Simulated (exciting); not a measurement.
# Electron–core-hole interaction in the Nb L₃ spectrum of NbAgO3, part 2 of 3

How far do the exchange and direct terms reshape the Nb L₃ edge of NbAgO3?

exciting sodium; X-ray absorption, core-level Bethe-Salpeter equation, exchange and statically screened direct term, Tamm-Dancoff, all-electron LAPW+lo LDA.

So far. Step 3 (A richer basis for the empty states): Against the first ground state the total energy moves by -9 meV an atom and the gap by 0.00 eV.

## Step 4: Screening, kernels and BSE for Nb atom 2

The absorber has 6 O at 2.01 Å (octahedral, site symmetry m-3m).

Input file input.xml:

```
<input>
  <title>NbAgO3</title>
  <structure speciespath="." autormt="false" epslat="1.0e-5">
    <crystal>
      <basevect>7.6042314679 0.0000000000 0.0000000000</basevect>
      <basevect>0.0000000000 7.6042314679 0.0000000000</basevect>
      <basevect>0.0000000000 0.0000000000 7.6042314679</basevect>
    </crystal>
    <species speciesfile="Ag.xml" rmt="2.248">
      <atom coord="0.5000000000 0.5000000000 0.5000000000"/>
    </species>
    <species speciesfile="Nb.xml" rmt="2.138">
      <atom coord="0.0000000000 0.0000000000 0.0000000000"/>
    </species>
    <species speciesfile="O.xml" rmt="1.550">
      <atom coord="0.0000000000 0.0000000000 0.5000000000"/>
      <atom coord="0.0000000000 0.5000000000 0.0000000000"/>
      <atom coord="0.5000000000 0.0000000000 0.0000000000"/>
    </species>
  </structure>
  <groundstate do="skip" xctype="LDA_PW" ngridk="4 4 4" rgkmax="7" gmaxvr="14" nempty="8" swidth="0.001" maxscl="100" epsengy="1e-5"/>
  <xs xstype="BSE" ngridk="4 4 4" ngridq="4 4 4" vkloff="0.097 0.273 0.493" rgkmax="7" nempty="33" gqmax="3" lmaxapwwf="5" lmaxemat="3" broad="0.03050" tevout="true">
    <energywindow intv="84.624 86.241" points="439"/>
    <screening screentype="full" nempty="54"/>
    <BSE xas="true" xasspecies="2" xasatom="1" xasedge="L3" bsetype="singlet" nstlxas="1 29"/>
    <qpointset>
      <qpoint>0 0 0</qpoint>
    </qpointset>
    <plan>
      <doonly task="xsgeneigvec"/>
      <doonly task="writepmatxs"/>
      <doonly task="scrgeneigvec"/>
      <doonly task="scrwritepmat"/>
      <doonly task="screen"/>
      <doonly task="scrcoulint"/>
    </plan>
  </xs>
</input>
```

Input file input.xml for the exchange start (cutoff and plan only):

```
  gqmax="2"
  <plan>
    <doonly task="exccoulint"/>
  </plan>
```

Input file input.xml for the last start (plan only):

```
  <plan>
    <doonly task="bse"/>
  </plan>
```

The run is started by

```
> OMP_NUM_THREADS=1 mpirun -n 2 exciting
> OMP_NUM_THREADS=1 mpirun -n 2 exciting
> OMP_NUM_THREADS=2 exciting
```

Numbers of over 12 decimals in the logs are rounded to 6 here.

Log:

```text
| EXCITING SODIUM started for task xsgeneigvec ( 301)                          =
One-shot GS runs for BSE calculations
One-shot GS runs for k+qmt/2 grids
Info(xsgeneigvec): Generating eigenvectors for Q-point      1
Info(xsgeneigvec): Generation of eigenvectors finished
| EXCITING SODIUM started for task writepmatxs ( 320)                          =
Info(writepmatxs): Momentum matrix elements finished
| EXCITING SODIUM started for task scrgeneigvec ( 401)                         =
One-shot GS runs for BSE calculations
One-shot GS runs for k+qmt/2 grids
Info(xsgeneigvec): Generating eigenvectors for Q-point      1
Using screening GS parameters.
Info(xsgeneigvec): Generation of eigenvectors finished
| EXCITING SODIUM started for task scrwritepmat ( 420)                         =
Info(writepmatxs): Momentum matrix elements finished
Info(scrwritepmat): Momentum matrix elements for screening finished
| EXCITING SODIUM started for task screen ( 430)                               =
Info(screenlauncher): Calculating screening for unshifted q-grid.
Info(screenlauncher): Number of q points:      10
Info(screenlauncher): lowest (partially)  unoccupied state:     26
Info(screenlauncher): highest (partially) occupied state  :     25
Info(screenlauncher): number of occupied states considered:   25
Info(screenlauncher): number of unoccupied states considered:   55
Info(screenlauncher): Starting loop over q-points
Info(screenlauncher): Screening for unshifted q-grid finished
Info(screenlauncher): Screening finished
| EXCITING SODIUM started for task scrcoulint ( 440)                           =
Info(scrcoulintlauncher): Setting up screened Coulomb interaction matrix W.
Info(scrcoulintlauncher): Using momentum transfer vectors from list :   1 to  1
Info(scrcoulintlauncher): Calculating screened Coulomb interaction matrix W
Info(scrcoulintlauncher): Momentum transfer list index: iqmt=  1
Info(scrcoulintlauncher): Momentum transfer: vqmtl=   0.000   0.000   0.000
Info(scrcoulintlauncher): Calculating RR block of W
Info(scrcoulint): Inspecting occupations...
Info(setranges_modxs): Number of non-reduced k-points:       64
Info(setranges_modxs): Number of states considered:       59
Info(setranges_modxs): Number of (partially) occupied states:       28
Info(setranges_modxs): Highest (partially) occupied states:       25
Info(setranges_modxs): Number of (partially) unoccupied states:       34
Info(setranges_modxs): Lowest (partially) unoccupied states:       26
Info(scrcoulint): Selecting transitions...
Info(select_transitions): Inspecting transitions in the  band interval:
  lowest occupied state:   7
  highest occupied state:  10
  lowest unoccupied state:  26
  highest unoccupied state:  54
  Opening gap with a scissor of:      0.000/H      0.000/eV
Info(select_transitions): Number of participating transitions:    7424
Info(scrcoulint): Size of file SCCLI will be about     0.417061 GB
Info(scrcoulint): Using q-grid
Info(scrcoulint): Number of reduced q-points:     10
Info(scrcoulint): Number of non-reduced q-points:     64
Info(scrcoulint): Calculating W(G1,G2,qr) fourier coefficients
Info(scrcoulint): Calculating W matrix elements
Info(scrcoulintlauncher): Screened coulomb interaction finished for iqmt=   1
| EXCITING SODIUM started for task exccoulint ( 441)                           =
Info(exccoulintlauncher): Setting up exchange interaction matrix V.
Info(exccoulintlauncher): Using momentum transfer vectors from list :   1 to  1
Info(exccoulintlauncher):Calculating exchange interaction matrix V
Info(exccoulintlauncher): Momentum transfer list index: iqmt=  1
Info(exccoulintlauncher): Momentum transfer: vqmtl=   0.000   0.000   0.000
Info(exccoulintlauncher): Calculating RR block of V
Info(exccoulint): Inspecting occupations...
Info(setranges_modxs): Number of non-reduced k-points:       64
Info(setranges_modxs): Number of states considered:       59
Info(setranges_modxs): Number of (partially) occupied states:       28
Info(setranges_modxs): Highest (partially) occupied states:       25
Info(setranges_modxs): Number of (partially) unoccupied states:       34
Info(setranges_modxs): Lowest (partially) unoccupied states:       26
Info(exccoulint): Selecting transitions...
Info(select_transitions): Inspecting transitions in the  band interval:
  lowest occupied state:   7
  highest occupied state:  10
  lowest unoccupied state:  26
  highest unoccupied state:  54
  Opening gap with a scissor of:      0.000/H      0.000/eV
Info(select_transitions): Number of participating transitions:    7424
Info(exccoulint): Size of file EXCLI will be about     0.417061 GB
Info(exccoulint): Generating plane wave matrix elements for momentum transfer iqmt=   1
  Timing (in seconds)	   :     754.275
Info(exccoulint): Generating V matrix elements
Info(exccoulint): Zeroing Coulomb potential at G+qmt index:  1
Info(exccoulintlauncher): Exchange interaction finished for iqmt=   1
| EXCITING SODIUM started for task bse ( 445)                                  =
Info(bselauncher): Init time:    1.237916
Info(bselauncher): Setting up and diagonalizing BSE Hamiltonian.
Info(bselauncher): Using momentum transfer vectors from list :   1 to  1
Info(bselauncher): Distributing qmt-points over   1 processes.
Info(bselauncher): BSE type: singlet
Info(bselauncher): Momentum transfer list index: iqmt=  1
Info(bselauncher): Momentum transfer: vqmtl=   0.000   0.000   0.000
Info(bse): Inspecting occupations...
Info(setranges_modxs): Number of non-reduced k-points:       64
Info(setranges_modxs): Number of states considered:       59
Info(setranges_modxs): Number of (partially) occupied states:       28
Info(setranges_modxs): Highest (partially) occupied states:       25
Info(setranges_modxs): Number of (partially) unoccupied states:       34
Info(setranges_modxs): Lowest (partially) unoccupied states:       26
Info(select_transitions): Inspecting transitions in the  band interval:
  lowest occupied state:   7
  highest occupied state:  10
  lowest unoccupied state:  26
  highest unoccupied state:  54
  Opening gap with a scissor of:      0.000/H      0.000/eV
Info(select_transitions): Number of participating transitions:    7424
Info(bse): Selecting transitions...
Info(bse):bsegap (eV):  2314.933727
Info(bse): Assembling BSE matrix
  RR/RA blocks of global BSE-Hamiltonian:
  Size of the Hamiltonian:    7424
  Number of k-points:      64
  Distributing matrix to   1 processes
  Local matrix shape   7424 x  7424
Info(bse): max local RAM needed for BSE matrices ~     0.821289 GB
Info(setup_bse_block): Setting up RR part of hamiltonian
Info(setup_bse_block): Singlet spin state
Info(bse): Diagonalizing RR Hamiltonian (TDA)
Info(bse): Invoking Lapack routine ZHEEVR
      7424 eigen solutions found in the interval:
         i1=       1 i2=    7424
Info(bse): Writing excition energies and oscillator strengths to text file.
Info(makespectrum_dist): Making spectrum using formula for coupling with time reversed AR basis.
Info(makespectrum_dist): Using formalism for vanishing momentum transfer.
Info(writederived): Writing quantities derived from the macroscopic dielectric function.
Info(bselauncher): Spectrum finished for iqmt=  1
Info(bselauncher): All done for BSE type singlet
```

It took 36 min on 2 MPI ranks of Arm Neoverse V2, shared host.

Wall time by task: xsgeneigvec 27 s, writepmatxs 14 s, scrgeneigvec 25 s, scrwritepmat 6.1 s, screen 4.7 min, scrcoulint 12 min, exccoulint 13 min, bse 5.9 min.

The Nb L₃ spectrum of Nb atom 2 (energy from the Kohn–Sham onset, core level to the lowest empty state found on the meshes used, 2314.74 eV; the ground-state mesh sets it, and the shifted mesh has its lowest transition 0.19 eV above it; Im ε scaled to the maximum of the singlet run; cut below the end of the band set):

```csv
E (eV),Im ε
-7.5,0.02
-7.0,0.03
-6.5,0.03
-6.0,0.04
-5.5,0.05
-5.0,0.06
-4.5,0.08
-4.0,0.11
-3.5,0.15
-3.0,0.23
-2.5,0.39
-2.0,0.68
-1.5,0.99
-1.0,0.83
-0.5,0.54
0.0,0.43
0.5,0.45
1.0,0.57
1.5,0.77
2.0,0.74
2.5,0.47
3.0,0.29
3.5,0.21
4.0,0.17
4.5,0.14
5.0,0.12
5.5,0.11
6.0,0.11
6.5,0.10
7.0,0.09
7.5,0.07
8.0,0.07
8.5,0.06
9.0,0.05
9.5,0.04
10.0,0.03
10.5,0.03
11.0,0.03
11.5,0.04
12.0,0.05
12.5,0.05
13.0,0.05
13.5,0.05
14.0,0.05
14.5,0.05
15.0,0.07
15.5,0.08
16.0,0.09
16.5,0.09
17.0,0.09
17.5,0.09
18.0,0.09
18.5,0.08
19.0,0.07
19.5,0.06
20.0,0.06
20.5,0.06
21.0,0.06
21.5,0.05
22.0,0.04
22.5,0.04
23.0,0.04
```

Maxima (height): -1.4 eV (1.00), 1.7 eV (0.81) and 17.3 eV (0.10).

The Hamiltonian has 7424 rows. The lowest groups of eigenvalues and the brightest ones, on the scale above (the program counts from the shifted mesh's onset, 0.19 eV higher). Core spinors bring spin-forbidden partners, so dark means forbidden by spin or by symmetry, and the shifted mesh splits states that symmetry would keep together:

```
energy (eV)  states within 10 meV  relative strength
     -1.443                     2               1.00
     -1.431                     4               0.96
     -1.418                     2               0.51
     -1.408                     4               0.29
     -0.062                     4               dark
     -0.046                     4             0.0050
      1.701                     8               0.33
      1.717                     4               0.49
      1.782                     8               0.63
```

## Step 5: Independent particles

input.xml: that of step 4 with these lines changed.

```diff
@@ -24,3 +24,3 @@
     <screening screentype="full" nempty="54"/>
-    <BSE xas="true" xasspecies="2" xasatom="1" xasedge="L3" bsetype="singlet" nstlxas="1 29"/>
+    <BSE xas="true" xasspecies="2" xasatom="1" xasedge="L3" bsetype="IP" nstlxas="1 29"/>
     <qpointset>
@@ -29,8 +29,3 @@
     <plan>
-      <doonly task="xsgeneigvec"/>
-      <doonly task="writepmatxs"/>
-      <doonly task="scrgeneigvec"/>
-      <doonly task="scrwritepmat"/>
-      <doonly task="screen"/>
-      <doonly task="scrcoulint"/>
+      <doonly task="bse"/>
     </plan>
```

The run is started by

```
> OMP_NUM_THREADS=2 exciting
```

Log:

```text
| EXCITING SODIUM started for task bse ( 445)                                  =
Info(bselauncher): Init time:    1.245804
Info(bselauncher): Setting up and diagonalizing BSE Hamiltonian.
Info(bselauncher): Using momentum transfer vectors from list :   1 to  1
Info(bselauncher): Distributing qmt-points over   1 processes.
Info(bselauncher): BSE type: IP
Info(bselauncher): Momentum transfer list index: iqmt=  1
Info(bselauncher): Momentum transfer: vqmtl=   0.000   0.000   0.000
Info(bse): Inspecting occupations...
Info(setranges_modxs): Number of non-reduced k-points:       64
[...]
highest unoccupied state:  54
  Opening gap with a scissor of:      0.000/H      0.000/eV
Info(select_transitions): Number of participating transitions:    7424
Info(bse): Selecting transitions...
Info(bse):bsegap (eV):  2314.933727
Info(bse): IP requested, nothing much to do
Info(bse): Writing excition energies and oscillator strengths to text file.
Info(makespectrum_dist): Making spectrum using formula for coupling with time reversed AR basis.
Info(makespectrum_dist): Using formalism for vanishing momentum transfer.
Info(writederived): Writing quantities derived from the macroscopic dielectric function.
Info(bselauncher): Spectrum finished for iqmt=  1
Info(bselauncher): All done for BSE type IP
```

The job ended after 3 s (2 threads).

Maxima (height): 2.4 eV (0.68), 7.4 eV (0.34) and 18.3 eV (0.12). The spectrum differs from the singlet run by 80 % r.m.s. Moving the earlier curve by +3.6 eV leaves 35 %. The highest maximum lies at 2.4 eV (0.68), against -1.4 eV (1.00).

## Step 6: Exchange alone

input.xml: that of step 5 with these lines changed.

```diff
@@ -24,3 +24,3 @@
     <screening screentype="full" nempty="54"/>
-    <BSE xas="true" xasspecies="2" xasatom="1" xasedge="L3" bsetype="IP" nstlxas="1 29"/>
+    <BSE xas="true" xasspecies="2" xasatom="1" xasedge="L3" bsetype="RPA" nstlxas="1 29"/>
     <qpointset>
```

The run is started by

```
> OMP_NUM_THREADS=2 exciting
```

Log:

```text
| EXCITING SODIUM started for task bse ( 445)                                  =
Info(bselauncher): Init time:    1.276257
Info(bselauncher): Setting up and diagonalizing BSE Hamiltonian.
Info(bselauncher): Using momentum transfer vectors from list :   1 to  1
Info(bselauncher): Distributing qmt-points over   1 processes.
Info(bselauncher): BSE type: RPA
Info(bselauncher): Momentum transfer list index: iqmt=  1
Info(bselauncher): Momentum transfer: vqmtl=   0.000   0.000   0.000
Info(bse): Inspecting occupations...
Info(setranges_modxs): Number of non-reduced k-points:       64
[...]
Info(setup_bse_block): Setting up RR part of hamiltonian
Info(setup_bse_block): Using RPA approximation
Info(bse): Diagonalizing RR Hamiltonian (TDA)
Info(bse): Invoking Lapack routine ZHEEVR
      7424 eigen solutions found in the interval:
         i1=       1 i2=    7424
Info(bse): Writing excition energies and oscillator strengths to text file.
Info(makespectrum_dist): Making spectrum using formula for coupling with time reversed AR basis.
Info(makespectrum_dist): Using formalism for vanishing momentum transfer.
Info(writederived): Writing quantities derived from the macroscopic dielectric function.
Info(bselauncher): Spectrum finished for iqmt=  1
Info(bselauncher): All done for BSE type RPA
```

It took 6.2 min on 2 threads.

Maxima (height): 2.4 eV (0.68), 7.4 eV (0.34) and 18.3 eV (0.12). The spectrum is that of the independent-particle run within 1 %.

## Step 7: Broadening

Changed against the first singlet run: half width (eV) from 0.83 to 0.21.

input.xml: that of step 6 with these lines changed.

```diff
@@ -21,6 +21,6 @@
   <groundstate do="skip" xctype="LDA_PW" ngridk="4 4 4" rgkmax="7" gmaxvr="14" nempty="8" swidth="0.001" maxscl="100" epsengy="1e-5"/>
-  <xs xstype="BSE" ngridk="4 4 4" ngridq="4 4 4" vkloff="0.097 0.273 0.493" rgkmax="7" nempty="33" gqmax="3" lmaxapwwf="5" lmaxemat="3" broad="0.03050" tevout="true">
-    <energywindow intv="84.624 86.241" points="439"/>
+  <xs xstype="BSE" ngridk="4 4 4" ngridq="4 4 4" vkloff="0.097 0.273 0.493" rgkmax="7" nempty="33" gqmax="3" lmaxapwwf="5" lmaxemat="3" broad="0.00772" tevout="true">
+    <energywindow intv="84.624 86.241" points="628"/>
     <screening screentype="full" nempty="54"/>
-    <BSE xas="true" xasspecies="2" xasatom="1" xasedge="L3" bsetype="RPA" nstlxas="1 29"/>
+    <BSE xas="true" xasspecies="2" xasatom="1" xasedge="L3" bsetype="singlet" nstlxas="1 29"/>
     <qpointset>
```

The run is started by

```
> OMP_NUM_THREADS=2 exciting
```

Log:

```text
| EXCITING SODIUM started for task bse ( 445)                                  =
Info(bselauncher): Init time:    1.251262
Info(bselauncher): Setting up and diagonalizing BSE Hamiltonian.
Info(bselauncher): Using momentum transfer vectors from list :   1 to  1
Info(bselauncher): Distributing qmt-points over   1 processes.
Info(bselauncher): BSE type: singlet
Info(bselauncher): Momentum transfer list index: iqmt=  1
Info(bselauncher): Momentum transfer: vqmtl=   0.000   0.000   0.000
Info(bse): Inspecting occupations...
[...]
Info(setup_bse_block): Setting up RR part of hamiltonian
Info(setup_bse_block): Singlet spin state
Info(bse): Diagonalizing RR Hamiltonian (TDA)
Info(bse): Invoking Lapack routine ZHEEVR
      7424 eigen solutions found in the interval:
         i1=       1 i2=    7424
Info(bse): Writing excition energies and oscillator strengths to text file.
Info(makespectrum_dist): Making spectrum using formula for coupling with time reversed AR basis.
Info(makespectrum_dist): Using formalism for vanishing momentum transfer.
Info(writederived): Writing quantities derived from the macroscopic dielectric function.
Info(bselauncher): Spectrum finished for iqmt=  1
Info(bselauncher): All done for BSE type singlet
```

The job ended after 6 min (2 threads).

The spectrum differs from the singlet run by 105 % r.m.s. The highest maximum lies at -1.4 eV (3.71), against -1.4 eV (1.00). Only the width of each line changes; the area stays. A table step wider than the lines misses their tops.

```csv
E (eV),first run,this run
-7.0,0.03,0.01
-6.0,0.04,0.01
-5.0,0.06,0.02
-4.0,0.11,0.03
-3.0,0.23,0.07
-2.0,0.68,0.46
-1.0,0.83,0.75
0.0,0.43,0.21
1.0,0.57,0.39
2.0,0.74,1.24
3.0,0.29,0.12
4.0,0.17,0.11
5.0,0.12,0.09
6.0,0.11,0.09
7.0,0.09,0.07
8.0,0.07,0.06
9.0,0.05,0.02
10.0,0.03,0.01
11.0,0.03,0.01
12.0,0.05,0.05
13.0,0.05,0.05
14.0,0.05,0.03
15.0,0.07,0.06
16.0,0.09,0.10
17.0,0.09,0.11
18.0,0.09,0.09
19.0,0.07,0.07
20.0,0.06,0.07
21.0,0.06,0.06
22.0,0.04,0.03
23.0,0.04,0.04
```

(Part 2 of 3 ends here.)

[Banner, clock and machine lines of the logs are left out without a mark of their own.]

[Logs are printed without paths, hosts, clocks, repeated set-up lines and the standing remarks that a program may print on its own settings, such as how far it seeks lower states.]

[Hosts, paths, dates, database ids (printed as entryN), source tags and the programs' standing remarks are cut or masked in the printed files.]
